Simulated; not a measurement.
**H2CClF (P2_1): the dielectric response by several routes**

How strongly does H2CClF (P2_1) screen? Routes: perturbation theory, a sum over states and the RPA step of G0W0.

Method: linear response on PBE, plane waves, PAW.

This is a report of a sequence of runs, with most program output left out.

## 1. Set-up

Symmetry: P2_1, No. 4, monoclinic system. Conventional cell: a = 5.021 Å, b = 4.148 Å, c = 6.768 Å, α = 90.00°, β = 108.21°, γ = 90.00°. H has 1 C at 1.09 Å nearest. Nearest to H lie 1 C at 1.09 Å. Nearest to C lie 2 H at 1.09 Å and 1 F at 1.38 Å and 1 Cl at 1.79 Å. Nearest to Cl lie 1 C at 1.79 Å. Nearest to F lie 1 C at 1.38 Å. Farther neighbours and most contacts between anions are not listed.

Geometry: measured cell, ions relaxed with PBE. The runs that relaxed it are not among those shown. The default PAW set here is soft_2. Its files were made with PBE.

## 2. Response to a homogeneous field

ε∞ sets how strongly the crystal screens. Perturbation theory gives it with local fields and without a sum over empty bands.

This step: dielectric response by perturbation theory, PBE, plane waves, PAW.

The input, input.yaml:

```yaml
crystal:
  lattice:
    - [5.0206, 0.0, 0.0]
    - [0.0, 4.1477, 0.0]
    - [-2.1143188253, 0.0, 6.4288463713]
  atoms:
    - { symbol: H, position: [0.2853907074, 0.3914333251, 0.1553547444] }
    - { symbol: H, position: [0.7146092926, 0.8914333251, 0.8446452556] }
    - { symbol: H, position: [0.5708661695, 0.1079278767, 0.2708692269] }
    - { symbol: H, position: [0.4291338305, 0.6079278767, 0.7291307731] }
    - { symbol: C, position: [0.3461441783, 0.1407585261, 0.1942650717] }
    - { symbol: C, position: [0.6538558217, 0.6407585261, 0.8057349283] }
    - { symbol: Cl, position: [0.1665216804, 0.0025228448, 0.3683413112] }
    - { symbol: Cl, position: [0.8334783196, 0.5025228448, 0.6316586888] }
    - { symbol: F, position: [0.2645503672, 0.9578574273, 0.0149998989] }
    - { symbol: F, position: [0.7354496328, 0.4578574273, 0.9850001011] }
kpoints:
  mp_grid: { grid: [4, 6, 4] }
hamiltonian:
  xc: pbe
scf:
  occupations: { method: fixed }
dielectric: {}
```

On the command line:

```console
> dft run input.yaml --threads 3 --pin off --max-ram 92160MiB --backend cuda --events-out ev --progress --plain --runs-dir out --devices 1 --max-vram 13GiB  # rebuilt from the run's record
```

Elapsed: 21 s, on 1 × NVIDIA H100 80GB HBM3 (shared by 6 runs) with 3 threads of AMD EPYC 7R13 (Zen 3), shared host; peak memory 1.8 GiB; 44 s of CPU time.

This step gave:

- stated error of ε∞: 0.0047

One over ε∞ averages 0.45, above the quarter of exact exchange in PBE0, which should therefore fall short.

High-frequency dielectric tensor:

```
 2.29  0.00 -0.18
 0.00  2.14  0.00
-0.18  0.00  2.29
```

Born effective charge (e), principal values of the symmetric part by kind of site:

```csv
atom,atoms with these values,low,middle,high,mean
H1,2,-0.06,0.08,0.10,0.04
H3,2,-0.02,0.07,0.09,0.05
C5,2,0.35,0.82,1.96,1.05
Cl7,2,-0.83,-0.23,-0.21,-0.42
F9,2,-1.45,-0.37,-0.32,-0.71
```

In full for H1:

```
 0.03 -0.03  0.05
-0.04  0.07  0.06
 0.08  0.00  0.02
```

## 3. Independent-particle spectrum

The independent-particle spectrum shows where the oscillator strength lies, before excitons and local fields.

This step: independent-particle optics on PBE, plane waves, PAW.

input.yaml, as its differences from that of step 2:

```diff
@@ -17,3 +17,3 @@
 kpoints:
-  mp_grid: { grid: [4, 6, 4] }
+  mp_grid: { grid: [6, 6, 4] }
 hamiltonian:
@@ -22,2 +22,4 @@
   occupations: { method: fixed }
-dielectric: {}
+  n_extra_bands: 91
+output:
+  optics: { e_range: [0, 25], de: 0.1, sigma: 0.2 }
```

Run time: 23 s. Hardware: 1 × NVIDIA H100 80GB HBM3 (shared by 6 runs) with 3 threads; peak memory 2.4 GiB; 51 s of CPU time.

Numbers from this step:

```
ε∞ without local fields (xx, yy, zz)                                   : 2.612, 2.377, 2.655
electrons in the f-sum (xx, yy, zz)                                    : 29.10, 29.25, 29.65
bands in the explicit sum (the static value is completed to all bands) : 111
```

The sum gives ε∞ = 2.61, 2.38 and 2.65 without local fields.

The ε₂ has structure finer than the step of the table below, so its rows give means over 1 eV, whole bins alone (the curve runs from 0 to 25 eV). Peaks (eV: height): xx 6.8: 1.74, 8.3: 5.30, 9.6: 2.77, 11.4: 4.85; yy 8.4: 1.68, 11.3: 4.36, 13.6: 3.44; zz 7.3: 1.89, 8.3: 6.52, 11.5: 3.36, 13.4: 3.87.

Independent particles, no local fields, Gaussian width 0.2 eV. ε₂ against photon energy; means over each step:

```csv
photon energy (eV),xx,yy,zz
5,0,0,0
6,0.308,0.156,0.0436
7,1.33,0.843,1.27
8,3.08,1.12,3.63
9,2.68,1.20,2.76
10,2.12,1.88,1.78
11,3.61,2.77,2.57
12,2.42,2.52,2.44
13,1.89,2.39,2.84
14,1.67,2.78,2.84
15,1.67,2.51,2.01
16,1.44,1.78,1.56
17,1.22,1.33,1.21
18,1.02,1.08,0.879
19,0.742,0.858,0.772
20,0.679,0.704,0.649
21,0.508,0.604,0.528
22,0.418,0.476,0.445
23,0.336,0.417,0.362
24,0.299,0.368,0.305
```

The loss function has structure finer than the step of the table below, so its rows give means over 1 eV, whole bins alone (the curve runs from 0 to 25 eV). Peaks (eV: height): xx 21.1: 1.75; yy 21.3: 1.66; zz 9.1: 0.545, 21.0: 1.73.

Independent particles, no local fields, Gaussian width 0.2 eV. Table of loss function by photon energy; means over each step:

```csv
photon energy (eV),xx,yy,zz
5,0,0,0
6,0.0165,0.0126,0.00239
7,0.0782,0.0788,0.0583
8,0.0862,0.0929,0.0757
9,0.255,0.121,0.328
10,0.257,0.142,0.255
11,0.169,0.152,0.191
12,0.431,0.292,0.315
13,0.486,0.263,0.257
14,0.543,0.337,0.356
15,0.561,0.387,0.494
16,0.667,0.566,0.635
17,0.814,0.753,0.819
18,0.957,0.927,1.14
19,1.27,1.15,1.26
20,1.31,1.32,1.45
21,1.59,1.48,1.62
22,1.38,1.42,1.52
23,1.22,1.35,1.47
24,0.919,1.16,1.13
```

## 4. RPA screening from the G0W0 run

G0W0 replaces the xc potential by the self-energy, built once from these orbitals. Only a window of levels is corrected, while the sums run over the empty bands that the input names.

This step: G0W0 on PBE, plane waves, PAW.

input.yaml, as its differences from that of step 3:

```diff
@@ -17,3 +17,3 @@
 kpoints:
-  mp_grid: { grid: [6, 6, 4] }
+  mp_grid: { grid: [4, 4, 2] }
 hamiltonian:
@@ -22,4 +22,7 @@
   occupations: { method: fixed }
-  n_extra_bands: 91
-output:
-  optics: { e_range: [0, 25], de: 0.1, sigma: 0.2 }
+gw:
+  n_empty_bands: 615
+  ecut_chi: 160.0
+  qp_bands: [v3, c3]
+  qp_kpoints: band_edges
+  screening: { model: contour_deformation }
```

Elapsed: 59 s, on 1 × NVIDIA H100 80GB HBM3 (shared by 6 runs) with 3 threads; peak memory 2.5 GiB; 1.8 min of CPU time.

Numbers from this step:

```yaml
bands_summed: 635
rpa_eps_infinity_on_this_mesh_eigenvalues: 1.997, 2.022, 2.343
plane_waves_in_the_screening_matrix: 615
g0w0_gap_on_the_mesh: 10.03 eV
k_of_the_valence_top: -0.5, -0.5, 0
k_of_the_conduction_bottom: -0.5, 0, 0
starting_gap_on_the_mesh: 5.996 eV
least_direct_g0w0_gap_on_the_computed_points: 10.07 eV
```

The gap on the mesh goes from 6.00 eV to 10.03 eV, a correction of +4.03 eV. Between the two edge states, bare exchange in place of the xc potential would open the gap by 10.41 eV, and correlation takes back 6.38 eV.

Mean over the mesh in bins of 0.25 1/Å. Table of static inverse dielectric function, diagonal by length of q+G:

length of q+G (Å⁻¹), static inverse dielectric function, diagonal and a bar from the least value:
```
     0.33      0.498 
     0.54      0.501 
     0.75      0.539 ###
     1.00      0.569 ####
     1.26      0.616 #######
     1.52      0.659 ##########
     1.75      0.703 #############
     2.00      0.745 ###############
     2.26      0.785 ##################
     2.50      0.814 ###################
     2.75      0.841 #####################
     3.00      0.863 ######################
     3.25      0.882 ########################
     3.50      0.898 #########################
     3.76      0.912 #########################
     4.00      0.923 ##########################
     4.25      0.934 ###########################
     4.50      0.943 ###########################
     4.75      0.952 ############################
     5.00      0.959 ############################
     5.25      0.965 #############################
     5.50      0.971 #############################
     5.75      0.976 #############################
     6.00      0.980 ##############################
     6.25      0.984 ##############################
     6.43      0.986 ##############################
```

## 5. The values together

Times are wall times on 1 × NVIDIA H100 80GB HBM3 (shared by 6 runs) with 3 threads of AMD EPYC 7R13 (Zen 3), shared host, good to a factor of about two.

```csv
method,mesh,"ε∞, low",middle,high,mean,time
perturbation theory (local fields and xc kernel),4×6×4 (response on 96 points),2.11,2.14,2.48,2.24,21 s
sum over states (no local fields),6×6×4,2.38,2.61,2.65,2.55,23 s
"RPA with local fields, on the GW mesh",4×4×2,2.00,2.02,2.34,2.12,59 s
```

## 6. Summary of results

* perturbation theory (local fields and xc kernel): 2.11, 2.14, 2.48
* sum over states (no local fields): 2.38, 2.61, 2.65
* RPA with local fields, on the GW mesh: 2.00, 2.02, 2.34

In words: Mean Born effective charge: H1 0.04, H3 0.05, C5 1.05, Cl7 -0.42, F9 -0.71 e. Distinct peaks of the ε₂ (xx) stand at 6.8, 8.3, 9.6 and 11.4 eV; the one at 8.3 eV is strongest. The loss function (xx) has its highest peak at 21.1 eV. The sum without local fields gives 2.55 in the mean against 2.24 by perturbation theory; local fields lower ε∞ and the xc kernel gives part of it back, though the sum also carries the error of its own mesh. The RPA values on the 4×4×2 mesh average 0.95 times those of perturbation theory (means 2.12 and 2.24, which can hide unlike anisotropies). Without the xc kernel RPA should lie a little lower, as the mean does. PBE usually puts the gap too low, which tends to raise ε∞. Ions are clamped, so the lattice part of the static constant is not in these numbers.

[Paths, hosts, dates, memory and timing lines, banners, echoed tables and standing remarks are left out of the program output.]

[Logs are printed without paths, hosts, clocks, repeated set-up lines and the standing remarks that a program may print on its own settings, such as how far it seeks lower states.]

[Runs of the session that timed out or met a known fault of the program may be left out.]

[Cells called generated may have been cut or substituted from an entry of the Crystallography Open Database or the Materials Project.]

[Hosts, paths, dates, database ids (printed as entryN), source tags and the programs' standing remarks are cut or masked in the printed files.]
